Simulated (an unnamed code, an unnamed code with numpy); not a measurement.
# Carriers in TiO2 (Anatase), part 2 of 2

Aim: where do the bands of TiO2 (Anatase) have their extrema, how heavy are electrons and holes, and what Seebeck coefficient follows?

unnamed code; DFT PBEsol, scalar-relativistic, plane waves, PAW; PAW set soft_1.

So far. Step 5 (Band mesh and path): The path shows an indirect gap of 2.11 eV (valence top between Γ and X, conduction bottom at Γ). The least direct gap is 2.44 eV. Step 8 (Effective masses): The refined gap is 2.110 eV, 42 meV under the value on the ground-state mesh, which misses an extremum.

### 9. Transport from the interpolated bands

The bands are interpolated by star functions and summed on a fine mesh. With rigid bands and one relaxation time τ, the Seebeck coefficient is free of τ and the conductivities scale with it.

This step: DFT PBEsol, scalar-relativistic, plane waves, PAW; PAW set soft_1 (unnamed code with numpy post-processing).

Numbers from this step:

- hole density-of-states mass at 300 K: 4.03 m_e, all valleys
- electron density-of-states mass at 300 K: 0.881 m_e, all valleys; rough where light
- gap used: 2.110 eV

Rigid bands, constant relaxation time; rows that the mesh does not resolve are left out; y agrees with x. Transport, by row, the first 40 of 48 rows:

```csv
T (K),"doping (cm^-3, + holes)",mu - E_VBM (eV),S x (uV/K),S z (uV/K),sigma/tau x (1/(Ω m s)),sigma/tau z (1/(Ω m s)),kappa_e/tau x (W/(m K s)),kappa_e/tau z (W/(m K s)),S² sigma/tau x (W/(m K² s)),S² sigma/tau z (W/(m K² s)),"R_H, B along z (cm³/C)",Lorenz number (1e-8 V²/K²),conductivity mass (m_e),minority/majority carriers,mean S with tau ~ 1/DOS (uV/K)
300,-1.00e21,2.46,-28.4,-4,4.80e19,4.07e18,3.44e14,2.70e13,3.88e10,66300000,-0.0063,2.38,0.844,9.70e-43,0.2
300,-3.00e20,2.281,-60.2,-56.9,1.77e19,1.80e18,1.21e14,1.22e13,6.41e10,5.82e9,-0.0209,2.28,0.683,3.20e-39,-32
300,-1.00e20,2.189,-112.3,-111.1,6.30e18,6.58e17,3.97e13,4.07e12,7.94e10,8.13e9,-0.0624,2.1,0.638,3.30e-37,-76.3
300,-3.00e19,2.132,-194.1,-193.6,1.94e18,2.04e17,1.14e13,1.18e12,7.33e10,7.63e9,-0.208,1.95,0.62,1.00e-35,-150.6
300,-1.00e19,2.095,-281.3,-280.8,6.55e17,6.86e16,3.69e12,3.83e11,5.18e10,5.41e9,-0.624,1.88,0.613,1.30e-34,-234.3
300,-3.00e18,2.061,-382.3,-381.8,1.97e17,2.07e16,1.10e12,1.14e11,2.88e10,3.01e9,-2.08,1.85,0.611,1.60e-33,-333.8
300,-1.00e18,2.032,-476.1,-475.7,6.58e16,6.89e15,3.65e11,3.78e10,1.49e10,1.56e9,-6.24,1.85,0.61,1.50e-32,-427.2
300,-1.00e17,1.972,-674.2,-673.7,6.58e15,6.90e14,3.64e10,3.78e9,2.99e9,3.13e8,-62.4,1.84,0.61,1.50e-30,-625
300,1.00e17,0.1968,872.5,864.8,1.39e15,2.54e15,9.05e9,1.27e10,1.06e9,1.90e9,59.2,1.93,1.59,1.50e-30,806.3
300,1.00e18,0.1373,674.2,666.4,1.39e16,2.54e16,9.05e10,1.27e11,6.33e9,1.13e10,5.92,1.93,1.59,1.50e-32,607.9
300,3.00e18,0.1088,579.6,571.9,4.18e16,7.60e16,2.72e11,3.82e11,1.40e10,2.49e10,1.98,1.93,1.59,1.70e-33,513.4
300,1.00e19,0.0774,476.4,468.4,1.39e17,2.53e17,9.07e11,1.27e12,3.16e10,5.55e10,0.593,1.94,1.59,1.50e-34,410
300,3.00e19,0.0481,383,374.7,4.16e17,7.56e17,2.73e12,3.82e12,6.10e10,1.06e11,0.198,1.95,1.6,1.60e-35,316.6
300,1.00e20,0.0142,284,274.1,1.36e18,2.49e18,9.19e12,1.27e13,1.10e11,1.87e11,0.06,1.99,1.62,1.30e-36,217
300,3.00e20,-0.0218,202.5,187.7,3.95e18,7.18e18,2.81e13,3.75e13,1.62e11,2.53e11,0.0204,2.07,1.68,1.10e-37,134.2
300,1.00e21,-0.0758,136.1,105.3,1.25e19,2.13e19,9.43e13,1.15e14,2.32e11,2.36e11,0.00631,2.18,1.83,4.00e-39,65.9
600,-1.00e21,2.447,-56.9,-28.8,4.62e19,3.75e18,6.20e14,4.61e13,1.50e11,3.12e9,-0.00636,2.23,0.879,1.90e-21,-8.9
600,-3.00e20,2.265,-111.9,-101.7,1.69e19,1.68e18,2.08e14,1.81e13,2.12e11,1.73e10,-0.021,2.04,0.715,2.20e-19,-65.6
600,-1.00e20,2.162,-185,-178.7,5.99e18,6.12e17,6.88e13,6.34e12,2.05e11,1.95e10,-0.0629,1.91,0.672,4.80e-18,-135.4
600,-3.00e19,2.081,-279.7,-274.6,1.84e18,1.89e17,2.03e13,1.90e12,1.44e11,1.43e10,-0.209,1.84,0.656,7.70e-17,-227.5
600,-1.00e19,2.018,-371.5,-366.8,6.17e17,6.36e16,6.73e12,6.33e11,8.51e10,8.55e9,-0.628,1.81,0.652,7.70e-16,-318.4
600,-3.00e18,1.954,-474.3,-469.6,1.85e17,1.91e16,2.01e12,1.90e11,4.17e10,4.22e9,-2.09,1.8,0.65,8.90e-15,-420.8
600,-1.00e18,1.897,-568.7,-564.1,6.18e16,6.38e15,6.71e11,6.33e10,2.00e10,2.03e9,-6.28,1.8,0.65,8.10e-14,-515
600,-1.00e17,1.778,-767,-762.4,6.19e15,6.39e14,6.71e10,6.33e9,3.64e9,3.71e8,-62.8,1.8,0.65,8.10e-12,-713.3
600,1.00e17,0.4571,1006,948.9,1.31e15,1.85e15,1.82e10,1.37e10,1.33e9,1.67e9,62.1,1.87,1.89,8.10e-12,905.6
600,1.00e18,0.338,807.9,750.5,1.31e16,1.85e16,1.82e11,1.37e11,8.55e9,1.04e10,6.21,1.87,1.89,8.10e-14,707.2
600,3.00e18,0.2812,713.3,655.8,3.93e16,5.55e16,5.45e11,4.11e11,2.00e10,2.39e10,2.07,1.87,1.89,9.00e-15,612.6
600,1.00e19,0.2188,609.7,552.2,1.31e17,1.85e17,1.82e12,1.37e12,4.87e10,5.64e10,0.621,1.87,1.89,8.10e-16,509
600,3.00e19,0.1616,515.5,457.7,3.92e17,5.53e17,5.44e12,4.10e12,1.04e11,1.16e11,0.207,1.87,1.9,8.90e-17,414.8
600,1.00e20,0.0978,413.5,354.8,1.31e18,1.82e18,1.81e13,1.36e13,2.23e11,2.29e11,0.0622,1.87,1.91,7.80e-18,312.8
600,3.00e20,0.0368,323.4,262.2,3.90e18,5.30e18,5.38e13,4.00e13,4.08e11,3.65e11,0.0208,1.88,1.93,8.00e-19,222.8
600,1.00e21,-0.039,232.6,164.8,1.30e19,1.59e19,1.74e14,1.25e14,7.01e11,4.33e11,0.00627,1.89,2.02,5.50e-20,134.1
900,-1.00e21,2.425,-85,-55.7,4.33e19,3.41e18,8.09e14,5.90e13,3.13e11,1.06e10,-0.00653,2.07,0.94,3.90e-14,-22.7
900,-3.00e20,2.236,-153.6,-134.6,1.57e19,1.48e18,2.69e14,2.06e13,3.71e11,2.68e10,-0.0215,1.89,0.77,1.50e-12,-95.5
900,-1.00e20,2.115,-234.9,-220.1,5.56e18,5.43e17,9.06e13,7.21e12,3.07e11,2.63e10,-0.064,1.8,0.725,2.10e-11,-176.4
900,-3.00e19,2.008,-333.4,-320.1,1.70e18,1.68e17,2.72e13,2.19e12,1.89e11,1.73e10,-0.213,1.76,0.71,2.80e-10,-274.3
900,-1.00e19,1.919,-426.5,-413.6,5.71e17,5.66e16,9.05e12,7.33e11,1.04e11,9.69e9,-0.638,1.74,0.705,2.70e-9,-367.2
900,-3.00e18,1.824,-529.7,-517,1.72e17,1.70e16,2.71e12,2.20e11,4.82e10,4.56e9,-2.13,1.74,0.704,3.00e-8,-470.3
900,-1.00e18,1.738,-624.2,-611.5,5.73e16,5.69e15,9.04e11,7.34e10,2.23e10,2.13e9,-6.38,1.74,0.703,2.70e-7,-564.7
900,-1.00e17,1.56,-822.5,-809.7,5.73e15,5.69e14,9.07e10,7.58e9,3.88e9,3.73e8,-63.8,1.75,0.703,2.70e-5,-763.1
```

Mean of the diagonal. Table of Seebeck coefficient by p-type doping:

```csv
p-type doping (cm^-3),300 K (μV/K),600 K (μV/K),900 K (μV/K)
1.0e17,870,987,1045
1.0e18,672,789,847
3.0e18,577,694,752
1.0e19,474,590,649
3.0e19,380,496,554
1.0e20,281,394,451
3.0e20,198,303,358
1.0e21,126,210,258
```

The density of states has structure finer than the step of the table below, so its rows give means over 0.1 eV, whole bins alone (the curve runs from -1.5 to 3.6 eV). Peaks (eV: height): -1.02: 7.07, -0.84: 8.17, -0.70: 9.05, 2.98: 6.29, 3.26: 12.5.

Density of states against energy, zero at the valence-band maximum; means over each step:

```csv
energy (eV),density of states (states/eV/cell)
-1.4,4.20
-1.3,3.73
-1.2,3.64
-1.1,4.87
-1.0,6.49
-0.9,4.81
-0.8,6.92
-0.7,8.24
-0.6,7.02
-0.5,5.01
-0.4,4.97
-0.3,4.68
-0.2,3.53
-0.1,1.54
0.0,0.276
0.1,0
0.2,0
0.3,0
0.4,0
0.5,0
0.6,0
0.7,0
0.8,0
0.9,0
1.0,0
1.1,0
1.2,0
1.3,0
1.4,0
1.5,0
1.6,0
1.7,0
1.8,0
1.9,0
2.0,0
2.1,0.0210
2.2,0.121
2.3,0.201
2.4,0.287
2.5,0.425
2.6,0.600
2.7,0.840
2.8,1.24
2.9,2.30
3.0,4.67
3.1,5.59
3.2,8.79
3.3,8.59
3.4,6.32
3.5,6.11
```

Settings: bands on 12×12×12 points, 1020 star functions (5 a point), sums on 77×77×99; no shift of the gap.

The thermal density-of-states mass of electrons, 0.88 mₑ, agrees with 0.84 mₑ from the curvature and the valley count.

### 10. Summary of results

- gap: 2.110 eV, indirect
- valence-band maximum: Γ–X at 0.87
- conduction-band minimum: Γ
- electron masses (mₑ): 0.392, 0.392, 3.86
- hole masses (mₑ): 0.9, 1.72, 2.27
- hole valleys: 4
- Seebeck coefficient at 300 K, n-type 1e19 cm⁻³ (x, y, z): -281, -281, -281 µV/K
- Seebeck coefficient at 300 K, p-type 1e19 cm⁻³ (x, y, z): 476, 476, 468 µV/K

In words: TiO2 (Anatase) has an indirect gap of 2.11 eV at this level, from Γ–X at 0.87 to Γ, with conductivity masses of 0.56 mₑ (from the curvature) for electrons and 1.4 mₑ for holes. The conduction valley is strongly anisotropic: its heaviest mass is 9.8 times its lightest. At 1e20 cm⁻³ and 300 K the power factor over τ is larger for holes, by a factor of 2.4; equal relaxation times are assumed, which favours heavy bands. Between 1e17 and 1e18 cm⁻³ the Seebeck coefficient of holes falls by 198 µV/K, the (k/e) ln 10 = 198 µV/K a decade of a non-degenerate gas. Semilocal functionals usually give gaps that are too small, and light masses that are too light along with them. The PAW files were made for PBE, whichever functional acts on the valence electrons.

Comparison with the measured values:

| quantity | measured | PBEsol |
| --- | --- | --- |
| band gap (least gap) (eV) | 3.261 | 2.11 (-1.15 eV) |

Measured values from pmc:11477903 (2024).

**Verdict.** The band gap is off by -1.15 eV: a clear miss. Local and semilocal functionals usually give gaps below the measured ones. An optical gap can lie under the band gap by the exciton's binding. Zero-point and thermal motion shift the measured gap.

Measured cost of this study's runs, whether or not they are used above (unnamed code, TiO2, 6 atoms, cutoff 600 eV), all on 4 threads of Arm Neoverse V2, shared host:

| run | level | k-mesh | dense mesh | runs | wall time |
| --- | --- | --- | --- | --- | --- |
| SCF | PBEsol | 6×6×6 | – | 1 | 1.2 s |
| cell relaxation | PBEsol | 8×8×8 | – | 2 | 5.3 to 15 s each |
| SCF, dense-mesh levels and bands, from a saved state | PBEsol | 8×8×8 | 12×12×12 | 1 | 6.8 s |
| SCF and states at listed k-points, from a saved state | PBEsol | 8×8×8 | – | 3 | 2.3 to 6.1 s each |
| relaxation of atoms and states at listed k-points | PBEsol | 8×8×8 | – | 6 | 9.3 to 15 s each |
| DFPT phonons | PBEsol | 8×8×8 | – | 1 | 4.5 min |
| SCF | r2SCAN | 8×8×8 | – | 1 | 5.5 s |
| SCF, dense-mesh levels and bands, from a saved state | r2SCAN | 8×8×8 | 12×12×12 | 1 | 10 s |
| SCF and states at listed k-points, from a saved state | r2SCAN | 8×8×8 | – | 3 | 3.8 to 9 s each |

Each time is that of one step. Some steps read the files of earlier runs, which need not all be listed here.

[Launcher and loader lines and one remark on files are left out of these logs.]

[Logs are printed without paths, hosts, clocks, repeated set-up lines and the standing remarks that a program may print on its own settings, such as how far it seeks lower states.]

[Hosts, paths, dates, database ids (printed as entryN), source tags and the programs' standing remarks are cut or masked in the printed files.]
